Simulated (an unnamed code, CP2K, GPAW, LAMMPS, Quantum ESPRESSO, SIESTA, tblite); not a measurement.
# Glassy 77SiO2-6B2O3-8CaO-8MgO (mol %) (142 atoms) in CP2K

Aim: run glassy 77SiO2-6B2O3-8CaO-8MgO (mol %) (142 atoms) in CP2K and see how near its forces come to a plane-wave reference.

Program: CP2K 2026.2. Level of theory: the method is named at each step. Results are calculated unless marked as measured.

## Step 1: The structure

The cell holds 142 atoms: 37 Si, 6 B, 4 Ca, 4 Mg and 91 O. Its edges and angles: a = 12.161 Å, b = 12.161 Å, c = 12.161 Å, α = 90.0°, β = 90.0°, γ = 90.0°. 142 atoms (37 Si, 6 B, 4 Ca, 4 Mg, 91 O) placed at random at 2.31 g/cm³, melted at 3000 K for 20 ps at fixed volume with the Buckingham and Coulomb pair potential of Guillot and Sator (Geochim. Cosmochim. Acta 71, 1249 (2007)) with the boron terms of Wang et al. (J. Non-Cryst. Solids 498, 294 (2018)). Quenched from 3000 K to 300 K at 300 K/ps and fixed volume, held 10 ps at zero pressure.

The yardstick, on the same geometry:

* method: Kohn-Sham DFT, PBE, SSSP efficiency 1.3.0 pseudopotentials, plane waves (Quantum ESPRESSO 7.5); sssp-pbe-1.3.0-efficiency, cutoffs 60/480 Ry, Γ point
* r.m.s. force component: 1.174 eV/Å
* longest force: 5.92 eV/Å
* pressure: 1.426 GPa
* gap (highest filled to lowest empty level): 2.079 eV
* time: 7.4 min on 4 MPI ranks of Arm Neoverse V1, shared host
* CPU time: 30 min

## Step 2: PBE, DZVP-UZH, 1200/60 Ry, OT DIIS

Method: Kohn-Sham DFT, PBE, GTH-PBE pseudopotentials, Gaussian and plane waves, DZVP-MOLOPT (UZH set), orbital transformation.

input.inp

```
&GLOBAL
  PROJECT cell
  RUN_TYPE ENERGY_FORCE
  PRINT_LEVEL LOW
&END GLOBAL
&FORCE_EVAL
  METHOD QS
  STRESS_TENSOR ANALYTICAL
  &DFT
    BASIS_SET_FILE_NAME BASIS_MOLOPT_UZH
    POTENTIAL_FILE_NAME POTENTIAL_UZH
    &MGRID
      CUTOFF 1200
      REL_CUTOFF 60
      NGRIDS 5
    &END MGRID
    &QS
      EPS_DEFAULT 1.0E-12
    &END QS
    &SCF
      SCF_GUESS ATOMIC
      EPS_SCF 1.0E-06
      MAX_SCF 30
      &OT
        MINIMIZER DIIS
        PRECONDITIONER FULL_ALL
        ENERGY_GAP 0.001
      &END OT
      &OUTER_SCF
        EPS_SCF 1.0E-06
        MAX_SCF 8
      &END OUTER_SCF
      &PRINT
        &RESTART OFF
        &END RESTART
      &END PRINT
    &END SCF
    &XC
      &XC_FUNCTIONAL PBE
      &END XC_FUNCTIONAL
    &END XC
    &PRINT
      &MULLIKEN ON
      &END MULLIKEN
      &HIRSHFELD ON
        SHAPE_FUNCTION DENSITY
      &END HIRSHFELD
      &MO_CUBES
        NHOMO 1
        NLUMO 4
        WRITE_CUBE F
      &END MO_CUBES
    &END PRINT
  &END DFT
  &SUBSYS
    &CELL
      A 12.16067 0.00000 0.00000
      B 0.00000 12.16067 0.00000
      C 0.00000 0.00000 12.16067
    &END CELL
    &COORD
      Si 3.56709 6.32172 7.15753
      Si 9.10931 10.35736 11.49828
      Si 0.19773 3.17892 10.50268
      Si 11.43760 8.91985 9.79019
      Si 8.23654 4.86828 8.51235
      Si 7.05744 10.78615 5.07842
      Si 5.40335 10.55254 2.45670
      Si 8.19945 8.23071 6.25010
      Si 3.61877 2.21130 7.29956
      Si 9.04584 5.70214 11.11424
      Si 8.26099 1.23844 3.97593
      Si 2.37826 3.35282 2.41584
      Si 11.86127 11.30237 8.00245
      Si 2.61710 6.43470 10.21277
      Si 11.24923 2.07327 8.13634
      Si 3.25043 11.60809 8.28470
      Si 4.84773 4.89285 2.43566
      Si 4.59017 8.39828 10.62867
      Si 1.85073 11.31283 11.10512
      Si 6.26469 7.20787 8.24323
      Si 8.17039 3.86721 5.70396
      Si 2.83854 2.17092 11.54181
      Si 1.42231 10.08265 1.57687
      Si 7.02242 6.16011 4.14302
      Si 10.95713 0.53093 2.64118
      Si 11.15741 0.39291 11.62864
      Si 12.08418 6.63000 11.46703
      Si 11.98057 4.63358 1.29134
      Si 2.39310 8.16820 5.22787
      Si 6.04434 11.03715 11.60809
      Si 10.54561 6.85996 7.44683
      Si 1.73326 0.55209 3.50154
      Si 0.19506 5.88382 4.99037
      Si 3.51091 8.05328 2.52334
      Si 5.96359 1.95276 11.11899
      Si 10.47520 9.85294 2.23039
      Si 6.81107 2.64045 2.08142
      B 1.78531 10.95020 5.85512
      B 4.42806 6.24292 0.32639
      B 2.12654 4.09778 5.79006
      B 5.63927 0.17110 7.07009
      B 8.43428 7.40013 1.93367
      B 9.07891 4.30840 1.50561
      Ca 9.13108 0.89977 6.80462
      Ca 10.68388 10.01772 5.30424
      Ca 11.15924 3.04965 4.28007
      Ca 5.03719 4.54469 10.04021
      Mg 4.09766 11.88681 5.21450
      Mg 11.42495 7.33629 2.28694
      Mg 7.74513 2.11365 8.51490
      Mg 6.95189 8.36216 11.86298
      O 11.01404 7.74246 8.72492
      O 0.14824 1.03962 3.40766
      O 4.45774 3.26380 8.12235
      O 10.66211 11.18636 3.11398
      O 9.69120 1.40662 3.20336
[... 82 atom lines left out ...]
      O 5.85111 11.30882 1.08364
      O 4.44509 11.53038 3.32023
      O 11.57161 1.82556 10.92247
      O 2.21300 10.20645 0.09972
    &END COORD
    &KIND Si
      BASIS_SET DZVP-MOLOPT-PBE-GTH-q4
      POTENTIAL GTH-PBE-q4
    &END KIND
    &KIND B
      BASIS_SET DZVP-MOLOPT-PBE-GTH-q3
      POTENTIAL GTH-PBE-q3
    &END KIND
    &KIND Ca
      BASIS_SET DZVP-MOLOPT-PBE-GTH-q10
      POTENTIAL GTH-PBE-q10
    &END KIND
    &KIND Mg
      BASIS_SET DZVP-MOLOPT-PBE-GTH-q10
      POTENTIAL GTH-PBE-q10
    &END KIND
    &KIND O
      BASIS_SET DZVP-MOLOPT-PBE-GTH-q6
      POTENTIAL GTH-PBE-q6
    &END KIND
  &END SUBSYS
  &PRINT
    &FORCES ON
    &END FORCES
    &STRESS_TENSOR ON
    &END STRESS_TENSOR
  &END PRINT
&END FORCE_EVAL
```

On the command line:

```console
> OMP_NUM_THREADS=2 cp2k.psmp -i input.inp > output.txt
```

Numbers of over 12 decimals in the logs are rounded to 6 here.

What it wrote:

```text
CP2K| version string:                                       CP2K version 2026.2
 CP2K| Input file name                                                 input.inp
 GLOBAL| Basis set file name                                    BASIS_MOLOPT_UZH
 GLOBAL| Potential file name                                       POTENTIAL_UZH
 GLOBAL| Run type                                                   ENERGY_FORCE
 GLOBAL| Total number of message passing processes                             1
 GLOBAL| Number of threads for this process                                    2
 TOTAL NUMBERS AND MAXIMUM NUMBERS
  Total number of            - Atomic kinds:                                   5
                             - Atoms:                                        142
                             - Shell sets:                                   142
                             - Shells:                                       714
                             - Primitive Cartesian functions:                685
                             - Cartesian basis functions:                   1972
                             - Spherical basis functions:                   1834
  Maximum angular momentum of- Orbital basis functions:                        2
                             - Local part of the GTH pseudopotential:          2
                             - Non-local part of the GTH pseudopotential:      3
 SCF PARAMETERS         Density guess:                                    ATOMIC
                        max_scf:                                              30
                        eps_scf:                                        1.00E-06
                        Outer loop SCF in use
                        eps_scf                                         1.00E-06
                        max_scf                                                8
 Extrapolation method: initial_guess
 Number of electrons:                                                        792
[... lines left out ...]
  Step     Update method    Convergence         Total energy    Change
[... lines left out ...]
  Total energy:                                             -2028.444465
[... lines left out ...]
                                         using   7 DIIS vectors
                                         safer DIIS on
  Preconditioner : FULL_ALL            : diagonalization, state selective
  Precond_solver : DEFAULT
  stepsize       :    0.15000000                  energy_gap     :    0.00100000
  eps_taylor     :   0.10000E-15                  max_taylor     :             4
  ----------------------------------- OT ---------------------------------------
  Step     Update method    Convergence         Total energy    Change
[...]
6 OT DIIS     0.15E+00      -     0.00000151     -2028.4576912647 -4.53E-07
     7 OT DIIS     0.15E+00      -     0.00000063     -2028.4576913477 -8.30E-08
  *** SCF run converged in     7 steps ***
  Electronic density on regular grids:       -792.0000000306       -0.0000000306
  Core density on regular grids:              791.9999999995       -0.0000000005
  Total charge density on r-space grids:       -0.0000000311
  Total charge density g-space grids:          -0.0000000311
  Overlap energy of the core charge distribution:               6.11781e-06
  Self energy of the core charge distribution:              -5091.457318
  Core Hamiltonian energy:                                   1442.471176
  Hartree energy:                                            2055.360755
  Exchange-correlation energy:                               -434.832310
  Total energy:                                             -2028.457691
  outer SCF iter =    2 RMS gradient =   0.63E-06 energy =      -2028.4576913477
  outer SCF loop converged in   2 iterations or   37 steps
 !-----------------------------------------------------------------------------!
                     Mulliken Population Analysis
 #  Atom  Element  Kind  Atomic population                           Net charge
       1     Si       1          2.892879                              1.107121
       2     Si       1          2.860301                              1.139699
       3     Si       1          2.892203                              1.107797
[...]
141     O        5          6.522055                             -0.522055
     142     O        5          6.567384                             -0.567384
 # Total charge                            792.000000                 -0.000000
 !-----------------------------------------------------------------------------!
 !-----------------------------------------------------------------------------!
                           Hirshfeld Charges
  #Atom  Element  Kind  Ref Charge     Population                    Net charge
      1       Si     1       4.000          3.442                         0.558
      2       Si     1       4.000          3.421                         0.579
      3       Si     1       4.000          3.444                         0.556
[...]
141       O      5       6.000          6.277                        -0.277
    142       O      5       6.000          6.269                        -0.269
  Total Charge                                                           -0.000
 !-----------------------------------------------------------------------------!
  Eigenvalues of the occupied subspace spin            1
      -2.61852873     -2.61752240     -2.60689354     -2.59993671
      -1.40004186     -1.39861167     -1.39816553     -1.39603272
      -1.39425114     -1.39386335     -1.38649478     -1.38596454
[...]
0.13243420      0.13510380      0.15128108      0.17597167
 Fermi Energy [eV] :    4.788433
  Using OT eigensolver for additional unoccupied orbitals spin            1
  Lowest Eigenvalues of the unoccupied subspace spin            1
 OT| Eigensolver reached convergence in 257 iterations
       0.24964506      0.27373240      0.28448582      0.29428831
 HOMO - LUMO gap [eV] :    2.004755
 ENERGY| Total FORCE_EVAL ( QS ) energy [hartree]          -2028.457691
 FORCES| Atomic forces [hartree/bohr]
 FORCES|   Atom     x               y               z               |f|
 FORCES|      1  2.47008216E-03  2.65422739E-02 -3.79490728E-02   4.63759176E-02
 FORCES|      2  9.81271178E-02  4.10120966E-02  4.41860726E-02   1.15166542E-01
 FORCES|      3  9.46721759E-03 -3.07932828E-02  6.07007243E-03   3.27826212E-02
[...]
FORCES|    141 -2.36506465E-02 -3.20172512E-02  1.27909294E-02   4.18098712E-02
 FORCES|    142 -1.55566418E-02 -2.84334512E-03 -3.19299292E-04   1.58175746E-02
 FORCES| Sum    -2.39582280E-02 -1.76411267E-02  4.41041228E-03
 FORCES| Total atomic force                                       3.00775294E-02
 STRESS| Analytical stress tensor [bar]
 STRESS|                        x                   y                   z
 STRESS|      x        2.22304187767E+04  -5.41498844583E+03   5.83809411138E+03
 STRESS|      y       -5.41498844583E+03   3.86732731614E+04   3.85788529596E+02
 STRESS|      z        5.83809411138E+03   3.85788529596E+02  -4.32782099969E+03
 STRESS| 1/3 Trace                                             1.88586236462E+04
```

Banners, paths, timers and routine set-up lines are dropped from the logs unmarked, and long logs keep their key lines alone; longer cuts are marked.

Against the reference:

- r.m.s. force component: 1.2 eV/Å
- r.m.s. difference of force components: 117 meV/Å
- longest difference of force vectors: 887.6 meV/Å
- force difference over r.m.s. force: 9.97 %
- slope of forces against the reference's: 1.018
- correlation of force components: 0.9954
- gap (highest filled to lowest empty level): 2.005 eV
- gap difference: -0.0741 eV
- pressure: 1.886 GPa
- pressure difference: 0.4602 GPa

Length of the force difference by element (eV/Å):

| element | atoms | mean | most |
| --- | --- | --- | --- |
| B | 6 | 0.14 | 0.18 |
| Ca | 4 | 0.13 | 0.23 |
| Mg | 4 | 0.65 | 0.89 |
| O | 91 | 0.14 | 0.43 |
| Si | 37 | 0.16 | 0.37 |

Local excerpt of 10 atoms (numbers count through the whole input) about Mg50, picked at random; x, y, z are measured from there.

| atom | x | y | z | distance (Å) | bonds | Hirshfeld charge (e) | Fx | Fy | Fz (eV/Å) |
| --- | --- | --- | --- | --- | --- | --- | --- | --- | --- |
| Mg50 | 0.00 | 0.00 | 0.00 | 0.00 | 4 | 0.53 | -1.63 | -0.78 | 1.24 |
| O137 | -1.02 | 0.62 | 1.51 | 1.93 | 3 | -0.34 | 0.35 | 1.46 | -1.07 |
| O96 | -0.87 | -1.38 | -1.14 | 1.99 | 3 | -0.37 | 2.24 | 0.99 | 0.84 |
| O123 | 2.00 | -0.13 | 0.22 | 2.02 | 3 | -0.38 | -1.61 | -0.58 | -0.26 |
| O129 | 0.22 | 1.65 | -1.15 | 2.02 | 3 | -0.21 | -0.70 | -1.47 | 0.36 |
| Ca44 | 1.39 | -1.21 | -1.71 | 2.51 | 6 | 0.35 | 0.80 | -2.31 | -0.10 |
| Si5 | 0.49 | 2.75 | 0.00 | 2.80 | 4 | 0.55 | 2.44 | 2.63 | 0.89 |
| O105 | 1.19 | 2.46 | 1.44 | 3.09 | 2 | -0.26 | -1.24 | -1.75 | -1.24 |
| Si35 | -1.78 | -0.16 | 2.60 | 3.16 | 4 | 0.52 | -0.09 | -1.72 | 3.14 |
| B41 | -2.11 | -1.94 | -1.44 | 3.21 | 4 | 0.20 | 0.16 | 0.96 | 2.28 |

Forces lie 10.0 % from the reference's.

The difference per atom is largest on Mg (0.65 eV/Å on average, against 0.16 on Si). The forces add up to 1.5 eV/Å instead of zero, usually a sign of too coarse a grid.

## Step 3: GFN1-xTB, OT DIIS

Method: GFN1-xTB tight binding (the program's own implementation), orbital transformation.

input.inp

```
&GLOBAL
  PROJECT cell
  RUN_TYPE ENERGY_FORCE
  PRINT_LEVEL LOW
&END GLOBAL
&FORCE_EVAL
  METHOD QS
  STRESS_TENSOR ANALYTICAL
  &DFT
    &QS
      METHOD XTB
      &XTB
        GFN_TYPE 1
        DO_EWALD T
        CHECK_ATOMIC_CHARGES F
      &END XTB
    &END QS
    &SCF
      SCF_GUESS ATOMIC
      EPS_SCF 1.0E-06
      MAX_SCF 30
      &OT
        MINIMIZER DIIS
        PRECONDITIONER FULL_SINGLE_INVERSE
      &END OT
      &OUTER_SCF
        EPS_SCF 1.0E-06
        MAX_SCF 8
      &END OUTER_SCF
      &PRINT
        &RESTART OFF
        &END RESTART
      &END PRINT
    &END SCF
    &PRINT
      &MULLIKEN ON
      &END MULLIKEN
      &MO_CUBES
        NHOMO 1
        NLUMO 4
        WRITE_CUBE F
      &END MO_CUBES
    &END PRINT
  &END DFT
  &SUBSYS
    &CELL
      A 12.16067 0.00000 0.00000
      B 0.00000 12.16067 0.00000
      C 0.00000 0.00000 12.16067
    &END CELL
    &COORD
[... 142 atom lines left out: the same atoms as in the first run ...]
    &END COORD
  &END SUBSYS
  &PRINT
    &FORCES ON
    &END FORCES
    &STRESS_TENSOR ON
    &END STRESS_TENSOR
  &END PRINT
&END FORCE_EVAL
```

On the command line:

```console
> OMP_NUM_THREADS=1 cp2k.psmp -i input.inp > output.txt
```

What it wrote:

```text
CP2K| version string:                                       CP2K version 2026.2
 CP2K| Input file name                                                 input.inp
 GLOBAL| Basis set file name                                           BASIS_SET
 GLOBAL| Potential file name                                           POTENTIAL
[... lines left out ...]
 Number of electrons:                                                        728
[... lines left out ...]
  Step     Update method    Convergence         Total energy    Change
[... lines left out ...]
  *** SCF run converged in    23 steps ***
[... lines left out ...]
  Total energy:                                              -527.712991
[... lines left out ...]
  outer SCF loop converged in   1 iterations or   23 steps
[... lines left out ...]
 Fermi Energy [eV] :    5.249111
 ENERGY| Total FORCE_EVAL ( QS ) energy [hartree]           -527.712991
[... lines left out ...]
 FORCES|      1  1.96764650E-02  2.82213480E-03 -2.10052597E-02   2.89196933E-02
 FORCES|      2  3.66092617E-02  2.29271104E-02  3.21857080E-02   5.38684530E-02
 FORCES|      3  7.01993048E-03  1.03958705E-02 -5.02312865E-02   5.17738901E-02
[...]
FORCES|    141 -3.21264382E-02 -3.27011995E-02  1.70964860E-02   4.89261312E-02
 FORCES|    142 -3.70928771E-03 -1.18357962E-02  3.15150218E-03   1.27975331E-02
 FORCES| Sum     5.31519273E-15  6.19643226E-15 -6.79187609E-15
 FORCES| Total atomic force                                       1.06196340E-14
 STRESS| Analytical stress tensor [bar]
 STRESS|                        x                   y                   z
 STRESS|      x       -1.40918233159E+05   6.54350697960E+03   9.29812691200E+03
 STRESS|      y        6.54350697960E+03  -1.05551698911E+05  -5.26065677694E+03
 STRESS|      z        9.29812691200E+03  -5.26065677694E+03  -1.35423228584E+05
 STRESS| 1/3 Trace                                            -1.27297720218E+05
```

Numbers from this run, and their distance from the reference:

* r.m.s. force component: 1.129 eV/Å
* r.m.s. difference of force components: 859.2 meV/Å
* longest difference of force vectors: 3810 meV/Å
* force difference over r.m.s. force: 73.21 %
* slope of forces against the reference's: 0.6949
* correlation of force components: 0.7222
* pressure: -12.73 GPa
* pressure difference: -14.16 GPa

Against the first run (10.0 %), the force difference from the reference is 73 % (23 SCF steps against 37); the model has changed, so this is no error of the program alone.

(Part 1 of 2 ends here.)

[Also dropped from logs without a mark: logging warnings of Python, and SIESTA's first energy breakdown and zero terms.]

[Logs are printed without paths, hosts, clocks, repeated set-up lines and the standing remarks that a program may print on its own settings, such as how far it seeks lower states.]

[Hosts, paths, dates, database ids (printed as entryN), source tags and the programs' standing remarks are cut or masked in the printed files.]
